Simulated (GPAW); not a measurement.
# K2S (Fm-3m): changed settings of a GW run in GPAW

Aim: change inputs of a GW run on K2S (Fm-3m) and see what moves.

Method: PBE and many-body steps on it, plane waves, in GPAW 26.7.0.

### Step 1. Set-up

It takes space group Fm-3m (No. 225, cubic). The conventional cell has a = 7.391 Å, b = 7.391 Å, c = 7.391 Å, α = 90.00°, β = 90.00°, γ = 90.00°. Nearest to K lie 4 S at 3.20 Å. Nearest to S lie 8 K at 3.20 Å. Farther neighbours and most contacts between anions are not listed.

As a file:

```
K S
1.0
     0.00000    3.69550    3.69550
     3.69550    0.00000    3.69550
     3.69550    3.69550    0.00000
K S
2 1
Direct
  0.25000 0.25000 0.25000
  0.75000 0.75000 0.75000
  0.00000 0.00000 0.00000
```

The cell and positions come from the Crystallography Open Database and are kept as given unless a step says otherwise.

### Step 2. Base

This step: GPAW 26.7.0; G0W0 on PBE, plane waves, PAW.

G0W0 replaces the xc potential by the self-energy, built once from these orbitals. Only a window of levels is corrected, while the sums run over the empty bands that the input names.

run.py

```python
import json
import numpy as np
from gpaw.mpi import world
from gpaw.response.g0w0 import G0W0

gw = G0W0('full.gpw',
    filename='gw',
    kpts=[0, 5],
    bands=(10, 14),
    ecut=65,
    nbands=120,
    integrate_gamma='WS',
    ppa=True)
gw.calculate()
res = {mode: {k: v for k, v in r.items() if k != 'sigma_eskwn'}
       for mode, r in gw.all_results.items()}

if world.rank == 0:
    with open('result.json', 'w') as f:
        json.dump(res, f, default=lambda x: x.tolist())
```

The run is started by

```
$ mpirun -n 4 gpaw python run.py
```

Numbers of over 12 decimals in the logs are rounded to 6 here.

The log of the run:

```text
Using integrator: PointIntegrator
FrequencyGridDescriptor(from 0.000+0.000j to 0.000+27.211j eV, 2 points)
Nonperiodic BCs:  [False False False]
Using integrator: PointIntegrator
FrequencyGridDescriptor(from 0.000+0.000j to 0.000+27.211j eV, 2 points)
Nonperiodic BCs:  [False False False]
  ___  _ _ _
 |   || | | |
 | | || | | |
 |__ ||_____|
 |___|

BZ k-points: Symmetries present (total): 48

  [... matrices ...]
64 k-points: 4 x 4 x 4 Monkhorst-Pack grid + [1/8,1/8,1/8]
8 k-points in the irreducible part of the Brillouin zone
       k-points in crystal coordinates                weights
   0:     0.00000000    0.00000000    0.00000000          1/64
   1:     0.25000000    0.25000000    0.00000000          6/64
   2:     0.25000000    0.25000000    0.25000000          8/64
   3:     0.50000000    0.25000000   -0.25000000          6/64
   4:     0.50000000    0.25000000    0.25000000         12/64
   5:     0.50000000    0.50000000    0.00000000          3/64
   6:     0.50000000    0.50000000    0.25000000         24/64
   7:     0.50000000    0.50000000    0.50000000          4/64

Distributing spins, k-points and bands (1 x 2 x 4) over 4 processes
Number of blocks: 1

Quasi particle states:
k-points (IBZ indices): [0, 5]
Band range: (10, 14)
  [... matrices ...]
Computational parameters:
Plane wave cut-off: 65 eV
Number of bands: 120
Coulomb cutoff: None
Broadening: 0.1 eV

fxc modes: GW
Kernel: RPA
Using Godby-Needs plasmon-pole approximation:
  Fitting energy: i*E0, E0 = 1.000 Hartree
Summing all q:

Calculating screened Coulomb potential
No Coulomb truncation
FrequencyGridDescriptor(from 0.000+0.000j to 0.000+27.211j eV, 2 points)
Removing empty qpoint cache files...

Calculating chi0 body with:
    Ground state adapter containing:
    Number of spins: 1
    Number of kpoints: 64
    Number of irreducible kpoints: 8
    Number of completely occupied states: 12
    Number of partially occupied states: 12
    Occupied states memory: 3.604065 M / cpu

    Linear response parametrization:
    q_c: [0.0, 0.0, 0.0]
    Number of frequency points: 2
    Planewave cutoff: 65.0
    Number of bands: 120
    Number of planewaves: 113
    Broadening (eta): 1e-06
    comm.size: 4
    kncomm.size: 4
    blockcomm.size: 1

    Memory estimate of potentially large arrays:
        chi0_wGG: 0.389679 M / cpu
Integrating chi0 body.

Symmetries of q_c:
    Direct symmetries (Uq -> q): 48
    Indirect symmetries (TUq -> q): 0
In total 48 allowed symmetries.

  [... matrices ...]
8 groups of equivalent kpoints. 87.5% reduction.

Integral kind: response function
Integrating chi0 head and wings.

Symmetries of q_c:
    Direct symmetries (Uq -> q): 48
    Indirect symmetries (TUq -> q): 0
In total 48 allowed symmetries.

  [... matrices ...]
8 groups of equivalent kpoints. 87.5% reduction.

Integral kind: response function wings

Calculating chi0 body with:
    Ground state adapter containing:
    Number of spins: 1
    Number of kpoints: 64
    Number of irreducible kpoints: 8
    Number of completely occupied states: 12
    Number of partially occupied states: 12
    Occupied states memory: 3.604065 M / cpu

[... the further q-points ...]

Results:
f:      Occupation numbers
eps:     KS-eigenvalues [eV]
vxc:     KS vxc [eV]
exx:     Exact exchange [eV]
sigma:   Self-energies [eV]
dsigma:  Self-energy derivatives
Z:       Renormalization factors
qp:      QP-energies [eV]

k-point 0 (0): (0.000, 0.000, 0.000)                GW
band       f     eps     vxc     exx   sigma  dsigma       Z      qp
                                                                   GW
  10   1.000   1.224 -13.133 -16.427   1.866  -0.257   0.796   0.087
  11   1.000   1.224 -13.133 -16.427   1.866  -0.257   0.796   0.087
  12   0.000   3.819  -7.104  -3.975  -2.792  -0.171   0.854   4.107
  13   0.000   6.885  -9.325  -4.380  -3.244  -0.185   0.844   8.320

k-point 1 (5): (0.500, 0.500, 0.000)                GW
band       f     eps     vxc     exx   sigma  dsigma       Z      qp
                                                                   GW
  10   1.000   1.421 -13.719 -17.070   1.920  -0.257   0.796   0.282
  11   1.000   1.421 -13.719 -17.070   1.920  -0.257   0.796   0.282
  12   0.000   4.935  -6.284  -2.938  -2.838  -0.169   0.856   5.370
  13   0.000   6.725  -8.967  -4.421  -3.234  -0.183   0.845   7.834
```

Elapsed: 39 s, on 4 MPI ranks of Arm Neoverse V2, shared host; peak memory 1.3 GiB; 2.6 min of CPU time.

This step gave:

* G0W0 gap on the points computed: 3.824 eV
* least direct G0W0 gap on the computed points: 4.019 eV
* Z at the valence top: 0.7956
* Z at the conduction bottom: 0.8539
* starting gap on the mesh: 2.399 eV
* k of the valence top: 0.5, 0.5, 0
* k of the conduction bottom: 0, 0, 0

The gap on the mesh goes from 2.40 eV to 3.82 eV, a correction of +1.43 eV.

### Step 3. Fit frequency of the plasmon pole

Edit run.py of step 2 so:

```diff
@@ -12,3 +12,4 @@
     integrate_gamma='WS',
-    ppa=True)
+    ppa=True,
+    E0=15.0)
 gw.calculate()
```

The run is started by

```
$ mpirun -n 4 gpaw python run.py
```

The log of the run:

```text
Using integrator: PointIntegrator
FrequencyGridDescriptor(from 0.000+0.000j to 0.000+15.000j eV, 2 points)
Nonperiodic BCs:  [False False False]
Using integrator: PointIntegrator
FrequencyGridDescriptor(from 0.000+0.000j to 0.000+15.000j eV, 2 points)
Nonperiodic BCs:  [False False False]
  ___  _ _ _
 |   || | | |
 | | || | | |
 |__ ||_____|
 |___|

BZ k-points: Symmetries present (total): 48

  [... matrices ...]
64 k-points: 4 x 4 x 4 Monkhorst-Pack grid + [1/8,1/8,1/8]
8 k-points in the irreducible part of the Brillouin zone
       k-points in crystal coordinates                weights
   0:     0.00000000    0.00000000    0.00000000          1/64
   1:     0.25000000    0.25000000    0.00000000          6/64
   2:     0.25000000    0.25000000    0.25000000          8/64
[...]
6:     0.50000000    0.50000000    0.25000000         24/64
   7:     0.50000000    0.50000000    0.50000000          4/64

Distributing spins, k-points and bands (1 x 2 x 4) over 4 processes
Number of blocks: 1

Quasi particle states:
k-points (IBZ indices): [0, 5]
Band range: (10, 14)
  [... matrices ...]
Computational parameters:
Plane wave cut-off: 65 eV
Number of bands: 120
Coulomb cutoff: None
Broadening: 0.1 eV

fxc modes: GW
Kernel: RPA
Using Godby-Needs plasmon-pole approximation:
  Fitting energy: i*E0, E0 = 0.551 Hartree
Summing all q:

Calculating screened Coulomb potential
No Coulomb truncation
FrequencyGridDescriptor(from 0.000+0.000j to 0.000+15.000j eV, 2 points)
Removing empty qpoint cache files...

Calculating chi0 body with:
    Ground state adapter containing:
    Number of spins: 1
    Number of kpoints: 64
    Number of irreducible kpoints: 8
    Number of completely occupied states: 12
    Number of partially occupied states: 12
[...]
Number of frequency points: 2
    Planewave cutoff: 65.0
    Number of bands: 120
    Number of planewaves: 113
    Broadening (eta): 1e-06
    comm.size: 4
    kncomm.size: 4
    blockcomm.size: 1

    Memory estimate of potentially large arrays:
        chi0_wGG: 0.389679 M / cpu
Integrating chi0 body.

Symmetries of q_c:
    Direct symmetries (Uq -> q): 48
    Indirect symmetries (TUq -> q): 0
In total 48 allowed symmetries.

  [... matrices ...]
8 groups of equivalent kpoints. 87.5% reduction.

Integral kind: response function
Integrating chi0 head and wings.

Symmetries of q_c:
    Direct symmetries (Uq -> q): 48
    Indirect symmetries (TUq -> q): 0
In total 48 allowed symmetries.

  [... matrices ...]
8 groups of equivalent kpoints. 87.5% reduction.

Integral kind: response function wings

Calculating chi0 body with:
    Ground state adapter containing:
    Number of spins: 1
    Number of kpoints: 64
    Number of irreducible kpoints: 8
    Number of completely occupied states: 12
    Number of partially occupied states: 12
    Occupied states memory: 3.604065 M / cpu

    Linear response parametrization:
[... the further q-points ...]

Results:
f:      Occupation numbers
eps:     KS-eigenvalues [eV]
vxc:     KS vxc [eV]
exx:     Exact exchange [eV]
sigma:   Self-energies [eV]
dsigma:  Self-energy derivatives
Z:       Renormalization factors
qp:      QP-energies [eV]

k-point 0 (0): (0.000, 0.000, 0.000)                GW
band       f     eps     vxc     exx   sigma  dsigma       Z      qp
                                                                   GW
  10   1.000   1.224 -13.133 -16.427   1.912  -0.282   0.780   0.146
  11   1.000   1.224 -13.133 -16.427   1.912  -0.282   0.780   0.145
  12   0.000   3.819  -7.104  -3.975  -2.739  -0.191   0.840   4.146
[...]
k-point 1 (5): (0.500, 0.500, 0.000)                GW
band       f     eps     vxc     exx   sigma  dsigma       Z      qp
                                                                   GW
[...]
12   0.000   4.935  -6.284  -2.938  -2.790  -0.190   0.841   5.402
  13   0.000   6.725  -8.967  -4.421  -3.159  -0.204   0.831   7.877
```

It took 40 s on 4 MPI ranks; peak memory 1.2 GiB; 2.7 min of CPU time.

This step gave:

```
G0W0 gap on the points computed              : 3.811 eV
least direct G0W0 gap on the computed points : 4.001 eV
Z at the valence top                         : 0.7798
Z at the conduction bottom                   : 0.8397
starting gap on the mesh                     : 2.399 eV
k of the valence top                         : 0.5, 0.5, 0
k of the conduction bottom                   : 0, 0, 0
```

Against G0W0 in GPAW (4×4×4 mesh, 120 bands, screening to 65 eV, Godby-Needs plasmon pole), the gap moves by −0.014 eV.

### Step 4. Low response cutoff

Edit run.py of step 3 so:

```diff
@@ -9,7 +9,6 @@
     bands=(10, 14),
-    ecut=65,
+    ecut=30,
     nbands=120,
     integrate_gamma='WS',
-    ppa=True,
-    E0=15.0)
+    ppa=True)
 gw.calculate()
```

The run is started by

```
$ mpirun -n 4 gpaw python run.py
```

The log of the run:

```text
Using integrator: PointIntegrator
FrequencyGridDescriptor(from 0.000+0.000j to 0.000+27.211j eV, 2 points)
Nonperiodic BCs:  [False False False]
Using integrator: PointIntegrator
FrequencyGridDescriptor(from 0.000+0.000j to 0.000+27.211j eV, 2 points)
Nonperiodic BCs:  [False False False]
  ___  _ _ _
 |   || | | |
 | | || | | |
 |__ ||_____|
 |___|

BZ k-points: Symmetries present (total): 48

  [... matrices ...]
64 k-points: 4 x 4 x 4 Monkhorst-Pack grid + [1/8,1/8,1/8]
8 k-points in the irreducible part of the Brillouin zone
       k-points in crystal coordinates                weights
   0:     0.00000000    0.00000000    0.00000000          1/64
   1:     0.25000000    0.25000000    0.00000000          6/64
   2:     0.25000000    0.25000000    0.25000000          8/64
[...]
6:     0.50000000    0.50000000    0.25000000         24/64
   7:     0.50000000    0.50000000    0.50000000          4/64

Distributing spins, k-points and bands (1 x 2 x 4) over 4 processes
Number of blocks: 1

Quasi particle states:
k-points (IBZ indices): [0, 5]
Band range: (10, 14)
  [... matrices ...]
Computational parameters:
Plane wave cut-off: 30 eV
Number of bands: 120
Coulomb cutoff: None
Broadening: 0.1 eV

fxc modes: GW
Kernel: RPA
Using Godby-Needs plasmon-pole approximation:
  Fitting energy: i*E0, E0 = 1.000 Hartree
Summing all q:

Calculating screened Coulomb potential
No Coulomb truncation
FrequencyGridDescriptor(from 0.000+0.000j to 0.000+27.211j eV, 2 points)
Removing empty qpoint cache files...

Calculating chi0 body with:
    Ground state adapter containing:
    Number of spins: 1
    Number of kpoints: 64
    Number of irreducible kpoints: 8
    Number of completely occupied states: 12
    Number of partially occupied states: 12
[...]
Number of frequency points: 2
    Planewave cutoff: 30.0
    Number of bands: 120
    Number of planewaves: 27
    Broadening (eta): 1e-06
    comm.size: 4
    kncomm.size: 4
    blockcomm.size: 1

    Memory estimate of potentially large arrays:
        chi0_wGG: 0.022247 M / cpu
Integrating chi0 body.

Symmetries of q_c:
    Direct symmetries (Uq -> q): 48
    Indirect symmetries (TUq -> q): 0
In total 48 allowed symmetries.

  [... matrices ...]
8 groups of equivalent kpoints. 87.5% reduction.

Integral kind: response function
Integrating chi0 head and wings.

Symmetries of q_c:
    Direct symmetries (Uq -> q): 48
    Indirect symmetries (TUq -> q): 0
In total 48 allowed symmetries.

  [... matrices ...]
8 groups of equivalent kpoints. 87.5% reduction.

Integral kind: response function wings

Calculating chi0 body with:
    Ground state adapter containing:
    Number of spins: 1
    Number of kpoints: 64
    Number of irreducible kpoints: 8
    Number of completely occupied states: 12
    Number of partially occupied states: 12
    Occupied states memory: 3.604065 M / cpu

    Linear response parametrization:
[... the further q-points ...]

Results:
f:      Occupation numbers
eps:     KS-eigenvalues [eV]
vxc:     KS vxc [eV]
exx:     Exact exchange [eV]
sigma:   Self-energies [eV]
dsigma:  Self-energy derivatives
Z:       Renormalization factors
qp:      QP-energies [eV]

k-point 0 (0): (0.000, 0.000, 0.000)                GW
band       f     eps     vxc     exx   sigma  dsigma       Z      qp
                                                                   GW
  10   1.000   1.224 -13.133 -16.427   2.072  -0.242   0.805   0.240
  11   1.000   1.224 -13.133 -16.427   2.072  -0.242   0.805   0.240
  12   0.000   3.819  -7.104  -3.975  -2.945  -0.171   0.854   3.976
[...]
k-point 1 (5): (0.500, 0.500, 0.000)                GW
band       f     eps     vxc     exx   sigma  dsigma       Z      qp
                                                                   GW
[...]
12   0.000   4.935  -6.284  -2.938  -2.980  -0.170   0.855   5.248
  13   0.000   6.725  -8.967  -4.421  -3.338  -0.183   0.845   7.746
```

Elapsed: 33 s, on 4 MPI ranks; peak memory 1.2 GiB; 2.2 min of CPU time.

This step gave:

* G0W0 gap on the points computed: 3.533 eV
* least direct G0W0 gap on the computed points: 3.737 eV
* Z at the valence top: 0.8056
* Z at the conduction bottom: 0.8540
* starting gap on the mesh: 2.399 eV
* k of the valence top: 0.5, 0.5, 0
* k of the conduction bottom: 0, 0, 0

### Step 5. Fewer bands

Edit run.py of step 4 so:

```diff
@@ -9,4 +9,4 @@
     bands=(10, 14),
-    ecut=30,
-    nbands=120,
+    ecut=65,
+    nbands=22,
     integrate_gamma='WS',
```

The run is started by

```
$ mpirun -n 4 gpaw python run.py
```

The log of the run:

```text
Using integrator: PointIntegrator
FrequencyGridDescriptor(from 0.000+0.000j to 0.000+27.211j eV, 2 points)
Nonperiodic BCs:  [False False False]
Using integrator: PointIntegrator
FrequencyGridDescriptor(from 0.000+0.000j to 0.000+27.211j eV, 2 points)
Nonperiodic BCs:  [False False False]
  ___  _ _ _
 |   || | | |
 | | || | | |
 |__ ||_____|
 |___|

BZ k-points: Symmetries present (total): 48

  [... matrices ...]
64 k-points: 4 x 4 x 4 Monkhorst-Pack grid + [1/8,1/8,1/8]
8 k-points in the irreducible part of the Brillouin zone
       k-points in crystal coordinates                weights
   0:     0.00000000    0.00000000    0.00000000          1/64
   1:     0.25000000    0.25000000    0.00000000          6/64
   2:     0.25000000    0.25000000    0.25000000          8/64
[...]
6:     0.50000000    0.50000000    0.25000000         24/64
   7:     0.50000000    0.50000000    0.50000000          4/64

Distributing spins, k-points and bands (1 x 2 x 4) over 4 processes
Number of blocks: 1

Quasi particle states:
k-points (IBZ indices): [0, 5]
Band range: (10, 14)
  [... matrices ...]
Computational parameters:
Plane wave cut-off: 65 eV
Number of bands: 22
Coulomb cutoff: None
Broadening: 0.1 eV

fxc modes: GW
Kernel: RPA
Using Godby-Needs plasmon-pole approximation:
  Fitting energy: i*E0, E0 = 1.000 Hartree
Summing all q:

Calculating screened Coulomb potential
No Coulomb truncation
FrequencyGridDescriptor(from 0.000+0.000j to 0.000+27.211j eV, 2 points)
Removing empty qpoint cache files...

Calculating chi0 body with:
    Ground state adapter containing:
    Number of spins: 1
    Number of kpoints: 64
    Number of irreducible kpoints: 8
    Number of completely occupied states: 12
    Number of partially occupied states: 12
[...]
q_c: [0.0, 0.0, 0.0]
    Number of frequency points: 2
    Planewave cutoff: 65.0
    Number of bands: 22
    Number of planewaves: 113
    Broadening (eta): 1e-06
    comm.size: 4
    kncomm.size: 4
    blockcomm.size: 1

    Memory estimate of potentially large arrays:
        chi0_wGG: 0.389679 M / cpu
Integrating chi0 body.

Symmetries of q_c:
    Direct symmetries (Uq -> q): 48
    Indirect symmetries (TUq -> q): 0
In total 48 allowed symmetries.

  [... matrices ...]
8 groups of equivalent kpoints. 87.5% reduction.

Integral kind: response function
Integrating chi0 head and wings.

Symmetries of q_c:
    Direct symmetries (Uq -> q): 48
    Indirect symmetries (TUq -> q): 0
In total 48 allowed symmetries.

  [... matrices ...]
8 groups of equivalent kpoints. 87.5% reduction.

Integral kind: response function wings

Calculating chi0 body with:
    Ground state adapter containing:
    Number of spins: 1
    Number of kpoints: 64
    Number of irreducible kpoints: 8
    Number of completely occupied states: 12
    Number of partially occupied states: 12
    Occupied states memory: 3.604065 M / cpu

[... the further q-points ...]

Results:
f:      Occupation numbers
eps:     KS-eigenvalues [eV]
vxc:     KS vxc [eV]
exx:     Exact exchange [eV]
sigma:   Self-energies [eV]
dsigma:  Self-energy derivatives
Z:       Renormalization factors
qp:      QP-energies [eV]

k-point 0 (0): (0.000, 0.000, 0.000)                GW
band       f     eps     vxc     exx   sigma  dsigma       Z      qp
                                                                   GW
  10   1.000   1.224 -13.133 -16.427   2.802  -0.256   0.796   0.832
  11   1.000   1.224 -13.133 -16.427   2.800  -0.256   0.796   0.830
  12   0.000   3.819  -7.104  -3.975  -1.857  -0.164   0.859   4.912
[...]
k-point 1 (5): (0.500, 0.500, 0.000)                GW
band       f     eps     vxc     exx   sigma  dsigma       Z      qp
                                                                   GW
[...]
12   0.000   4.935  -6.284  -2.938  -1.960  -0.163   0.860   6.127
  13   0.000   6.725  -8.967  -4.421  -1.852  -0.158   0.864   9.052
```

Wall time 10 s (4 MPI ranks); peak memory 1.1 GiB.

Numbers from this step:

```yaml
g0w0_gap_on_the_points_computed: 3.875 eV
least_direct_g0w0_gap_on_the_computed_points: 4.080 eV
z_at_the_valence_top: 0.7972
z_at_the_conduction_bottom: 0.8594
starting_gap_on_the_mesh: 2.399 eV
k_of_the_valence_top: 0.5, 0.5, 0
k_of_the_conduction_bottom: 0, 0, 0
```

(Part 1 of 2 ends here.)

[Paths, hosts, dates, memory and timing lines, banners, echoed tables and standing remarks are left out of the program output.]

[Logs are printed without paths, hosts, clocks, repeated set-up lines and the standing remarks that a program may print on its own settings, such as how far it seeks lower states.]

[Runs of the session that timed out or met a known fault of the program may be left out.]

[Hosts, paths, dates, database ids (printed as entryN), source tags and the programs' standing remarks are cut or masked in the printed files.]
